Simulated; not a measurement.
## ZrBr (model structure): what the settings do to the optical spectrum

Aim: to see which settings the spectrum of ZrBr (model structure) depends on, and what each costs. The cell was made here by substitution or stacking, whether or not such a phase is known.

Program: an electronic-structure code. Level of theory: DFT, PBE, plane-wave PAW, default files, scalar-relativistic, independent-particle optical response without local fields. Results are calculated unless marked as measured.

Report form: the programs' logs are mostly left out.

### Step 1. Set-up

The cell holds 4 atoms: 2 Zr and 2 Br. Its edges and angles: a = 3.609 Å, b = 3.609 Å, c = 38.384 Å, α = 90.0°, β = 90.0°, γ = 60.0°. All Cl replaced by Br in a single layer of ZrCl. Vacuum lies along c. The height across the vacuum is the one that the program set for its solve, not the one typed.

### Step 2. Relaxation

The structure was built or cut out here, so it is relaxed before any spectrum is computed.

This step: DFT, PBE, plane-wave PAW, default files, scalar-relativistic, relaxation.

The input, input.yaml:

```yaml
crystal:
  lattice:
    - [3.6094296, 0.0, 0.0]
    - [1.8047148, 3.12585773, 0.0]
    - [0.0, 0.0, 22.888944]
  atoms:
    - { symbol: Zr, position: [0.33333333, 0.33333333, 0.54816426] }
    - { symbol: Zr, position: [0.66666667, 0.66666667, 0.45183574] }
    - { symbol: Br, position: [0.0, 0.0, 0.34071272] }
    - { symbol: Br, position: [0.0, 0.0, 0.65928728] }
  periodic: [true, true, false]
kpoints:
  mp_grid: { grid: [9, 9, 1] }
scf:
  occupations: { method: fermi_dirac, width: 0.05 }
hamiltonian:
  xc: pbe
  pseudopotentials: { kind: paw }
output:
  forces: true
  stress: true
relax:
  f_tol: 0.02
  max_steps: 50
  cell: {}
```

The run is started by

```
dft run input.yaml --threads 4 --pin off --max-ram 8192MiB --backend cpu --events-out ev --progress --plain --runs-dir out
```

Elapsed: 19 s, on 4 threads of Intel Xeon Platinum 8559C (Emerald Rapids), shared host; peak memory 0.83 GiB.

With the open boundary the program solves in a cell lengthened to 38.4 Å along the normal; volumes below are of that cell.

The steps of the relaxation:

| step | energy less that of the first step (eV) | largest force component (eV/Å) | volume (Å³) |
| --- | --- | --- | --- |
| 1 | 0.0000 | 3.2860 | 433.07 |
| 2 | -1.4241 | 1.5937 | 428.93 |
| 3 | -1.9394 | 0.7121 | 422.71 |
| 4 | -2.1624 | 0.6261 | 414.07 |
| 5 | -2.1834 | 0.1474 | 416.34 |
| 6 | -2.1854 | 0.0135 | 415.54 |
| 7 | -2.1855 | 0.0013 | 415.24 |
| 8* | -2.1851 | 0.0013 | 415.24 |

Relaxation steps marked * repeat the geometry before them on a plane-wave basis chosen anew for their cell, so energy and pressure can jump there.

Forces are held to the 12 operations that the run works with; a distortion that breaks them can't arise in this run.

```
cell as run  before  after  change
      a (Å)   3.609  3.534  -2.1 %
      b (Å)   3.609  3.534  -2.1 %
```

The atoms that moved most (Å, along periodic axes as changes of fractional coordinates times the final cell, across vacuum about the mean position):

```
atom     dx     dy      dz  length
 Br3  0.000  0.000   0.583   0.583
 Br4  0.000  0.000  -0.583   0.583
 Zr2  0.000  0.000  -0.070   0.070
 Zr1  0.000  0.000   0.070   0.070
```

The relaxation ends with a largest force component of 0.0013 eV/Å.

### Step 3. Spectrum

The spectrum is a sum over vertical transitions between filled and empty bands at the fixed density, so many empty bands are needed.

This step: DFT, PBE, plane-wave PAW, default files, scalar-relativistic, independent-particle optical response without local fields.

The input, input.yaml:

```yaml
crystal:
  lattice:
    - [3.5343479109, 0.0, 0.0]
    - [1.7671739554, 3.0608350766, 0.0]
    - [0.0, 0.0, 21.13]
  atoms:
    - { symbol: Zr, position: [0.3333333333, 0.3333333333, 0.5554648282] }
    - { symbol: Zr, position: [0.6666666667, 0.6666666667, 0.4445351718] }
    - { symbol: Br, position: [0.0, 0.0, 0.3550269896] }
    - { symbol: Br, position: [0.0, 0.0, 0.6449730104] }
kpoints:
  mp_grid: { grid: [11, 11, 1] }
scf:
  occupations: { method: fermi_dirac, width: 0.05 }
hamiltonian:
  xc: pbe
  pseudopotentials: { kind: paw }
output:
  optics:
    e_range: [0, 15]
    de: 0.05
    sigma: 0.1
    drude_damping: 0.05
    nscf_kmesh: { grid: [21, 21, 1] }
    bands: { spectra_wanted_up_to: 15 }
```

The job ended after 44 s (4 threads; peak memory 2.2 GiB; 2.8 min of CPU time).

Read-outs, printed or worked out from the files:

```
strongest absorbance peak                           : 2.709 eV
peak absorbance                                     : 26.14 %
bands summed                                        : 88
spectra valid up to                                 : 21.86 eV
program's estimate of the k-sum error in Im epsilon : 0.05 %
electrons in the f-sum                              : 33.11
```

The absorbance of the free sheet, E ∥ x or y has structure finer than the step of the table below, so its rows give means over 0.25 eV, whole bins alone (the curve runs from 0.3 to 15 eV). Peaks (eV: height): 2.700: 26.1, 4.400: 20.2, 5.150: 16.2, 6.000: 15.6, 8.900: 17.3, 10.300: 17.3, 11.550: 15.6.

Absorbance of the free sheet, E ∥ x or y against photon energy; means over each step:

photon energy (eV), absorbance of the free sheet, E ∥ x or y (%) and a bar from the least value:
```
     0.50        3.5 
     0.75        3.7 
     1.00        3.6 
     1.25        4.2 #
     1.50        5.2 ###
     1.75        5.5 ###
     2.00        6.7 #####
     2.25       10.1 ###########
     2.50       14.0 #################
     2.75       22.1 ##############################
     3.00       10.5 ###########
     3.25        6.5 #####
     3.50        5.8 ####
     3.75        7.2 ######
     4.00        7.3 ######
     4.25       12.8 ###############
     4.50       18.7 ########################
     4.75       14.5 ##################
     5.00       14.2 #################
     5.25       14.7 ##################
     5.50       11.5 #############
     5.75       10.7 ############
     6.00       14.5 ##################
     6.25       11.9 ##############
     6.50       12.4 ##############
     6.75       12.8 ###############
     7.00       11.2 ############
     7.25        8.3 ########
     7.50        9.2 #########
     7.75       10.9 ############
     8.00       11.2 ############
     8.25       10.4 ###########
     8.50       11.0 ############
     8.75       14.9 ##################
     9.00       15.8 ####################
     9.25       14.0 #################
     9.50       14.6 ##################
     9.75       14.7 ##################
    10.00       13.9 #################
    10.25       16.3 #####################
    10.50       16.5 #####################
    10.75       15.6 ###################
    11.00       13.7 ################
    11.25       12.7 ###############
    11.50       15.0 ##################
    11.75       13.8 #################
    12.00       13.0 ###############
    12.25       13.0 ###############
    12.50       11.5 #############
    12.75       13.9 #################
    13.00       14.0 #################
    13.25       14.1 #################
    13.50       12.6 ###############
    13.75       11.0 ############
    14.00        9.8 ##########
    14.25        8.4 ########
    14.50        7.3 ######
    14.75        6.6 #####
```

### Step 4. Sum at the mesh points, 20×20×1

How good is the plain sum over mesh points?

Edit input.yaml of step 3 so:

```diff
@@ -23,3 +23,4 @@
     drude_damping: 0.05
-    nscf_kmesh: { grid: [21, 21, 1] }
+    nscf_kmesh: { grid: [20, 20, 1] }
+    kdotp_interpolation: "off"
     bands: { spectra_wanted_up_to: 15 }
```

Run time: 14 s. Hardware: 4 threads; peak memory 1.1 GiB; 53 s of CPU time.

Read-outs, printed or worked out from the files:

* spectra valid up to: 21.97 eV

The sum runs over mesh points 0.10 Å⁻¹ apart with no interpolation, so peaks are partly noise of the mesh, and the Drude plasma energy, a sum over the Fermi surface, isn't converged.

The absorbance of the free sheet has structure finer than the step of the table below, so its rows give means over 0.25 eV, whole bins alone (the curve runs from 0.3 to 15 eV). Peaks (eV: height): base run 2.700: 26.1, 4.400: 20.2, 5.150: 16.2, 6.000: 15.6, 8.900: 17.3, 10.300: 17.3, 11.550: 15.6; sum at the mesh points, 20×20×1 2.700: 26.1, 4.500: 20.9, 6.000: 16.0, 8.950: 17.7, 9.400: 17.5, 10.400: 18.7, 10.850: 18.0.

The runs together. Absorbance of the free sheet against photon energy; means over each step:

```
photon energy (eV)  base run (%)  sum at the mesh points, 20×20×1 (%)
              0.50          3.51                                 3.58
              0.75          3.74                                 3.83
              1.00          3.62                                 3.43
              1.25          4.19                                 4.03
              1.50          5.19                                 5.28
              1.75          5.53                                 5.61
              2.00          6.71                                 6.67
              2.25          10.1                                 10.2
              2.50          14.0                                 14.0
              2.75          22.1                                 22.1
              3.00          10.5                                 10.5
              3.25          6.46                                 6.48
              3.50          5.83                                 5.75
              3.75          7.16                                 7.39
              4.00          7.27                                 6.94
              4.25          12.8                                 12.8
              4.50          18.7                                 19.2
              4.75          14.5                                 13.9
              5.00          14.2                                 14.5
              5.25          14.7                                 14.5
              5.50          11.5                                 11.7
              5.75          10.7                                 10.6
              6.00          14.5                                 14.6
              6.25          11.9                                 11.9
              6.50          12.4                                 12.4
              6.75          12.8                                 12.8
              7.00          11.2                                 11.0
              7.25          8.30                                 8.49
              7.50          9.16                                 9.04
              7.75          10.9                                 10.7
              8.00          11.2                                 11.5
              8.25          10.4                                 10.2
              8.50          11.0                                 11.0
              8.75          14.9                                 14.9
              9.00          15.8                                 16.1
              9.25          14.0                                 13.5
              9.50          14.6                                 15.1
              9.75          14.7                                 13.5
             10.00          13.9                                 15.1
             10.25          16.3                                 15.7
             10.50          16.5                                 16.3
             10.75          15.6                                 15.7
             11.00          13.7                                 14.3
             11.25          12.7                                 11.8
             11.50          15.0                                 15.1
             11.75          13.8                                 14.2
             12.00          13.0                                 12.7
             12.25          13.0                                 12.8
             12.50          11.5                                 11.7
             12.75          13.9                                 14.2
             13.00          14.0                                 13.5
             13.25          14.1                                 14.5
             13.50          12.6                                 12.4
             13.75          11.0                                 11.1
             14.00          9.76                                 9.94
             14.25          8.44                                 8.14
             14.50          7.30                                 7.35
             14.75          6.59                                 6.76
```

### Step 5. Uniaxial strain, x +4.0 %

How does the response follow a deformation of the cell?

Edit input.yaml of step 4 so:

```diff
@@ -2,4 +2,4 @@
   lattice:
-    - [3.5343479109, 0.0, 0.0]
-    - [1.7671739554, 3.0608350766, 0.0]
+    - [3.6757218273, 0.0, 0.0]
+    - [1.8378609137, 3.0608350766, 0.0]
     - [0.0, 0.0, 21.13]
@@ -24,3 +24,2 @@
     nscf_kmesh: { grid: [20, 20, 1] }
-    kdotp_interpolation: "off"
     bands: { spectra_wanted_up_to: 15 }
```

The job ended after 84 s (4 threads; peak memory 2.7 GiB).

Numbers from this step:

```
strongest absorbance peak                           : 2.512 eV
peak absorbance                                     : 23.20 %
bands summed                                        : 90
spectra valid up to                                 : 21.79 eV
program's estimate of the k-sum error in Im epsilon : 0.04 %
electrons in the f-sum                              : 33.07
```

The atoms keep their fractional positions in the strained cell; they aren't relaxed. The gap is so small that the smearing puts carriers across it; at a true gap they would be absent, and excitons are missing too.

The strongest peak goes from 2.71 to 2.51 eV, at 1.9 times the base run's time.

### Step 6. Outcome

```json
{"strongest absorbance peak": "2.71 eV", "peak absorbance": "26.1 %"}
```

**Reading.** In the base run the highest peak of the absorbance, the carriers’ rise at the lowest energies apart, is 26.1 % of normally incident light, at 2.71 eV (E ∥ x, up to 15 eV). The carriers' damping of 0.05 eV is typed, not computed; it shapes the response at the lowest energies. The run has no spin polarisation; magnetic order or correlation, untested here, could change the spectrum. In the base run the cell is 21.1 Å high, and the in-plane polarisability is (ε − 1) times that height over 4π; a run in another cell uses its own height. Bands touch or overlap by little at this level, so the carriers are few and their weight hangs on smearing, mesh and functional. The Fermi-Dirac width of 0.05 eV acts as an electron temperature of 580 K in the carriers' term.

[Logs are printed without paths, hosts, clocks, repeated set-up lines and the standing remarks that a program may print on its own settings, such as how far it seeks lower states.]

[Hosts, paths, dates, database ids (printed as entryN), source tags and the programs' standing remarks are cut or masked in the printed files.]
